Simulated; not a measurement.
# CaO (Fm-3m): Si_O, q = −1, part 2 of 2

Aim: the structure, spin and electronic states of Si_O in CaO (Fm-3m) with charge −1. The model is a cell of 54 host atoms with 1 O taken out and 1 Si put in.

Plane-wave PAW DFT, r2SCAN; relaxation and single points of a defect supercell at fixed charge in a uniform background.

So far: The starting structure; Relaxing the atoms, r2SCAN.

## 3. Single point on the relaxed structure

Level of this step: plane-wave PAW DFT, r2SCAN; single point of a charged defect supercell on the structure relaxed with r2SCAN; PAW set soft_1.

Defect states can disperse in a cell of this size, so the energy is taken again at a 2×2×2 shifted mesh, on the relaxed structure. This run also reports how far each state near the gap is spread, and the spin density at the nuclei.

The sampling is now a 2×2×2 shifted mesh.

Contents of qm1_M1.point/input.yaml:

```yaml
crystal:
  checkpoint: "../qm1_M1.relax.run"
  host: checkpoint
total_charge: -1
basis:
  ecutwfc: 500
  xc_grid: 2
hamiltonian:
  xc: r2scan
  pseudopotentials: { kind: paw, paw: { folder: soft_1 } }
kpoints:
  mp_grid: { grid: [2, 2, 2], shift: [0.5, 0.5, 0.5] }
magnetization:
  spin_polarized: true
  initial_magnetization: 1
  spin_locking: { lock_magnetization: hard }
scf:
  occupations: { method: fermi_dirac, width: 0.01 }
  max_iter: 80
output:
  forces: true
  eigenvalues: true
  charged_corrections:
    epsilon: 3.85
    static_epsilon: 16.67
    defect_position: [0.5, 0.5, 0.5]
  eigenstates: { localisation: true }
  populations: true
  efg: {}
checkpoint:
  read: "../qm1_M1.relax.run"
  write: "../qm1_M1.point.run"
  compress: false
  write_wavefunctions: false
  write_every: 100000
```

The run is started by

```
$ dft run input.yaml --threads 4 --pin off --max-ram 15073MiB --backend cpu --events-out ev --progress --plain --runs-dir out
```

Numbers of over 12 decimals in the logs are rounded to 6 here.

What it wrote:

```text
[...]
crystal.checkpoint: the structure is that of <dir>, a `relax` run, at its step 7: its result, under r2scan at a charge of -1 e; 54 atoms read, 0 with a starting moment; crystal.structure_sha256 for this input is
[...]
Crystal: 54 atoms, lattice volume = 744.345 Å³
Basis set: ecut = 500 eV, 18883 PW (Γ), exchange–correlation on 150×150×150 points (8 copies of the dense FFT grid, shifted against one another)
Bands: 270, of which v1, the nominal top of the filled ones, is band 216 counted from 1 (215 counted from 0)
Symmetry: 1 space group operations
[...]
k-points: 4 of 8 (time reversal used)
[...]
Stability of the state it starts from, as read at its close in the collinear treatment: not read, because the mixer in use, unlike msr1, does not test its closes by its own steps (another_mixer); its run was given moments
Starting moments: Σ|m| = 1 μB on 54 of 54 sites; this step starts from the density that it was given
[...]
SCF iter  11: F=-64691.839522 eV  HF=-64691.839522 eV  |F-HF|=8.41e-9  |Δ(HF+E_count)|=   2.55e-8  Δρ=7.93e-7 (↑7.72e-7 ↓7.93e-7)  dr2=1.67e-8  dr2_τ=1.21e-10  dr2_m=3.54e-10  M=1.000 μB ∫|m|=1.196 μB  ethr=2.32e-11  ⟨swp⟩=17.9  Hψ=11888  notcnv=0
SCF 1 converged in 11 iterations: F = -64691.839522 eV  dr2 = 1.67e-8
[...]
this state was not tested for a lower state beside it, because the mixer in use, unlike msr1, does not test its closes by its own steps (another_mixer; see scf.mixing.algorithm and scf.lower_state_search)
SCF converged after 11 iterations
Magnetization: 1.0000 μB (216.0000 up, 215.0000 down)
Absolute magnetization: 1.2079 μB (∫|ρ↑−ρ↓|, with the PAW one-centre terms)
[...]
Per-site moments (μB) at R_I (Å): [(0.000620451, 0.960264), (4.261334791449213e-5, 0.986682), (0.000222886, 0.960402), [... 51 left out ...]
Free energy (F): -64691.839522 eV
[...]
Internal energy: -64691.839522 eV  (E = F + TS)
E sigma→0 (E₀):  -64691.839522 eV
Fermi energy:    10.699877 (↑ 11.071473, ↓ 10.699877) eV
[...]
--- Forces (eV/Å), atoms counted from 1 ---
  atom   1  Ca    -0.00172029    -0.00024548     0.00259311
  atom   2  O     -0.00236272     0.00233429    -0.00306364
  [... 13 atoms left out ...]
  atom  16  O     -0.01693769     0.02282803    -0.00816086
  [... 7 atoms left out ...]
  atom  24  O     -0.00052900    -0.01040933     0.01069314
  [... 3 atoms left out ...]
  atom  28  Si     0.00366478     0.00216496    -0.00253480
  atom  29  Ca    -0.00507181    -0.00154732    -0.02296489
  [... 2 atoms left out ...]
  atom  32  O      0.00165406     0.01359435    -0.01297770
  atom  33  Ca    -0.00072038    -0.03416743     0.00182733
  [... 1 atom left out ...]
  atom  35  Ca     0.02631661     0.01680874     0.02141925
  [... 9 atoms left out ...]
  atom  45  Ca    -0.02325413    -0.01791249    -0.01855179
  [... 1 atom left out ...]
  atom  47  Ca    -0.00143589     0.03464126    -0.00027905
  [... 3 atoms left out ...]
  atom  51  Ca     0.00509861     0.00221286     0.02369751
  [... 3 atoms left out ...]
  max |Σ_I F_I| component: 3.67e-2 eV/Å
--- PAW observables at the nuclei: V_zz in 10²¹ V/m², potentials from the cell's mean, atoms counted from 1 ---
  [... 30 lines on atoms farther from the defect left out ...]
  atom  16  O  V_zz =    -1.136839   η = 0.3699   by run symmetry: allowed
            electrostatic potential = -624.967224 V   contact ρ = 2155.228275 e/Å³   contact ρ_s (e/Å³): all electrons +0.034465, valence +0.045104
  [... 14 lines on atoms farther from the defect left out ...]
  atom  24  O  V_zz =    -0.431464   η = 0.9950   by run symmetry: allowed
[...]
atom  28  Si V_zz =   +12.074675   η = 0.0417   by run symmetry: allowed
[...]
atom  29  Ca V_zz =    -4.133417   η = 0.0201   by run symmetry: allowed
[...]
atom  32  O  V_zz =    +0.434393   η = 0.9773   by run symmetry: allowed
[...]
atom  33  Ca V_zz =    -3.917426   η = 0.0238   by run symmetry: allowed
[...]
atom  35  Ca V_zz =    -5.687698   η = 0.0595   by run symmetry: allowed
[...]
atom  45  Ca V_zz =    -5.698537   η = 0.0601   by run symmetry: allowed
[...]
atom  47  Ca V_zz =    -3.909882   η = 0.0239   by run symmetry: allowed
[...]
atom  51  Ca V_zz =    -4.137078   η = 0.0194   by run symmetry: allowed
[...]
--- Charged-cell corrections in eV (Makov–Payne, q = -1.000 e, ε = 3.850 of the electrons, 16.670 with the ions) ---
[...]
E_corr1          = +0.595995  (monopole, q²α_M/2εL)
  F Makov-Payne    = n/a  (the rows are of the electrons' constant alone; dft place-levels tells what screens the charge)
[...]
--- Band table (eV; the first three rows and the last of 8) ---
[...]
[... further k-points left out ...]
--- Löwdin populations: 54 sites ---
  site symbol       q [e]    m [muB]
     0     Ca      8.3293     0.0003
     1      O      7.3696     0.0000
  [... 13 atoms left out ...]
    15      O      7.3657     0.0060
  [... 7 atoms left out ...]
    23      O      7.3616     0.0181
  [... 3 atoms left out ...]
    27     Si      5.9920     0.8149
    28     Ca      8.3340     0.0080
  [... 2 atoms left out ...]
    31      O      7.3616     0.0182
    32     Ca      8.3329     0.0095
  [... 1 atom left out ...]
    34     Ca      8.3412    -0.0023
  [... 9 atoms left out ...]
    44     Ca      8.3411    -0.0023
  [... 1 atom left out ...]
    46     Ca      8.3330     0.0095
  [... 3 atoms left out ...]
    50     Ca      8.3340     0.0080
  [... 3 atoms left out ...]
  spilling = 0.019341 (of n_electrons = 431.000000)
```

The job ended after 3.9 min (4 threads of Arm Neoverse V2, shared host; peak memory 5.3 GiB; 15 min of CPU time).

Under r2SCAN at a 2×2×2 shifted mesh the largest force component on this structure is 0.03 eV/Å.

States next to the filling edge at the first k-point, on the run's own zero (eigenstates.tsv). The participation number counts the atoms that a state is spread over, of 54; bands count from 0.

| spin | band | energy (eV) | occupation | participation | largest share on | share |
| --- | --- | --- | --- | --- | --- | --- |
| down | 209 | 7.123 | 1.00 | 17.2 | O12 | 0.12 |
| down | 210 | 7.244 | 1.00 | 25.9 | O8 | 0.06 |
| down | 211 | 7.354 | 1.00 | 24.3 | O48 | 0.06 |
| down | 212 | 7.360 | 1.00 | 23.6 | O20 | 0.06 |
| down | 213 | 10.319 | 1.00 | 3.8 | Si28 | 0.50 |
| down | 214 | 10.390 | 1.00 | 3.7 | Si28 | 0.50 |
| down | 215 | 11.153 | 0.00 | 4.0 | Si28 | 0.47 |
| down | 216 | 12.117 | 0.00 | 45.6 | Ca45 | 0.03 |
| down | 217 | 12.131 | 0.00 | 45.3 | Ca33 | 0.03 |
| down | 218 | 12.243 | 0.00 | 45.2 | Si28 | 0.03 |
| down | 219 | 12.582 | 0.00 | 44.1 | Ca33 | 0.04 |
| up | 210 | 7.236 | 1.00 | 25.2 | O8 | 0.06 |
| up | 211 | 7.347 | 1.00 | 22.7 | O20 | 0.06 |
| up | 212 | 7.350 | 1.00 | 24.1 | O48 | 0.06 |
| up | 213 | 9.473 | 1.00 | 3.6 | Si28 | 0.51 |
| up | 214 | 10.163 | 1.00 | 3.7 | Si28 | 0.50 |
| up | 215 | 10.265 | 1.00 | 3.6 | Si28 | 0.51 |
| up | 216 | 12.089 | 0.00 | 45.7 | Ca33 | 0.03 |
| up | 217 | 12.093 | 0.00 | 45.9 | Ca29 | 0.03 |
| up | 218 | 12.228 | 0.00 | 44.6 | Si28 | 0.04 |
| up | 219 | 12.536 | 0.00 | 44.2 | Ca35 | 0.03 |
| up | 220 | 12.547 | 0.00 | 44.1 | Ca33 | 0.03 |

Under r2SCAN at the first k-point of a 2×2×2 shifted mesh, the highest filled state is spin down, spread over 4 of 54 atoms, and the lowest empty one, 0.76 eV above it, is spin down, spread over 4 of 54 atoms.

Löwdin populations of the atoms near the centre, and their excess over far atoms of the same element, which can also hold differences between inequivalent host sites (the log counts sites from 0):

| atom | distance from the centre (Å) | electrons | excess |
| --- | --- | --- | --- |
| Si28 | 0.01 | 5.992 | - |
| Ca33 | 2.57 | 8.333 | -0.002 |
| Ca29 | 2.58 | 8.334 | -0.001 |
| Ca51 | 2.58 | 8.334 | -0.001 |
| Ca47 | 2.58 | 8.333 | -0.002 |
| Ca35 | 2.60 | 8.341 | 0.006 |
| Ca45 | 2.60 | 8.341 | 0.006 |
| O32 | 3.44 | 7.362 | -0.011 |

The largest moments in the atoms' spheres: Si28 0.32, Ca33 0.02, Ca47 0.02, Ca29 0.02, Ca51 0.02, O32 0.02 μB.

Isotropic hyperfine couplings from the contact spin densities (Fermi contact term with core polarisation, no dipolar part), the largest:

| atom | isotope | distance from the centre (Å) | contact spin density (e/Å³) | A (MHz) |
| --- | --- | --- | --- | --- |
| Ca33 | 43Ca | 2.57 | 0.667 | -29.8 |
| Ca47 | 43Ca | 2.58 | 0.667 | -29.8 |
| Ca29 | 43Ca | 2.58 | 0.562 | -25.1 |
| Ca51 | 43Ca | 2.58 | 0.561 | -25.0 |
| O32 | 17O | 3.44 | 0.133 | -11.9 |
| O24 | 17O | 3.45 | 0.132 | -11.8 |
| Ca35 | 43Ca | 2.60 | -0.135 | 6.0 |
| Ca45 | 43Ca | 2.60 | -0.135 | 6.0 |
| Si28 | 29Si | 0.01 | -0.0269 | 3.5 |
| O40 | 17O | 3.49 | 0.0346 | -3.1 |

From the caveats of place-levels on the r2SCAN run of this state at a 2×2×2 shifted mesh, each cut to its opening words:

- charge −1 (1 μB): its alignment with the host at atomic sites is doubtful: the cell is too small to show whether the defect's potential has decayed: take a larger one
- charge −1 (1 μB): flagged: stability check not made

## 4. Outcome

- charge: −1
- total moment: 1.00 μB, locked in the input
- energy gained in the first finished relaxation of this state as set up: 2.59 eV, from the randomly displaced start
- largest displacement from the ideal sites: 0.20 Å
- neighbours of Si28: Ca 2.57, Ca 2.57, Ca 2.58, Ca 2.58, Ca 2.60, Ca 2.60 Å
- correction by place-levels, image charge and alignment (r2SCAN): -0.05 eV
- move of Si28 off its site: 0.00 Å
- highest filled state at the first k-point: spin down, spread over 4 of 54 atoms
- lowest empty state at the first k-point: 0.76 eV above it, spin down, spread over 4 of 54 atoms
- largest contact hyperfine coupling: -30 MHz (43Ca, Ca33)

At charge −1 the cell relaxes by 2.59 eV from its start (a figure that depends in part on that start) in its first finished relaxation; after the last one (r2SCAN) atoms stand up to 0.20 Å from the ideal sites; at the first k-point the highest filled state is spread over 4 of 54 atoms and the lowest empty one lies 0.76 eV above it. place-levels (r2SCAN) holds charge −1 at 1 μB, and puts (0/−1) at 2.94 eV and (−1/−2) at 3.65 eV above the valence top, with a gap of 4.20 eV. The energy fell by 2.595 eV from the randomly displaced start; against the sites as typed, Ca45 ends farthest off, by 0.20 Å, once the mean shift is taken out. Against a neutral run at the same places, place-levels reads the difference in charge as narrow (1.42 Å where it is widest against the cell, wide from 1.44 Å); the carrier so read can be that of either run. What this leaves open: r2SCAN makes the gap too small and tends to spread out bound carriers.

[Logs are printed without paths, hosts, clocks, repeated set-up lines and the standing remarks that a program may print on its own settings, such as how far it seeks lower states.]

[Hosts, paths, dates, database ids (printed as entryN), source tags and the programs' standing remarks are cut or masked in the printed files.]

[A defect's name tells the site on which it was built; relaxed atoms can leave that site.]

[For some hosts the program warned that the k-mesh of the response run may be too coarse for force constants and the static dielectric constant; such warnings are not shown here.]
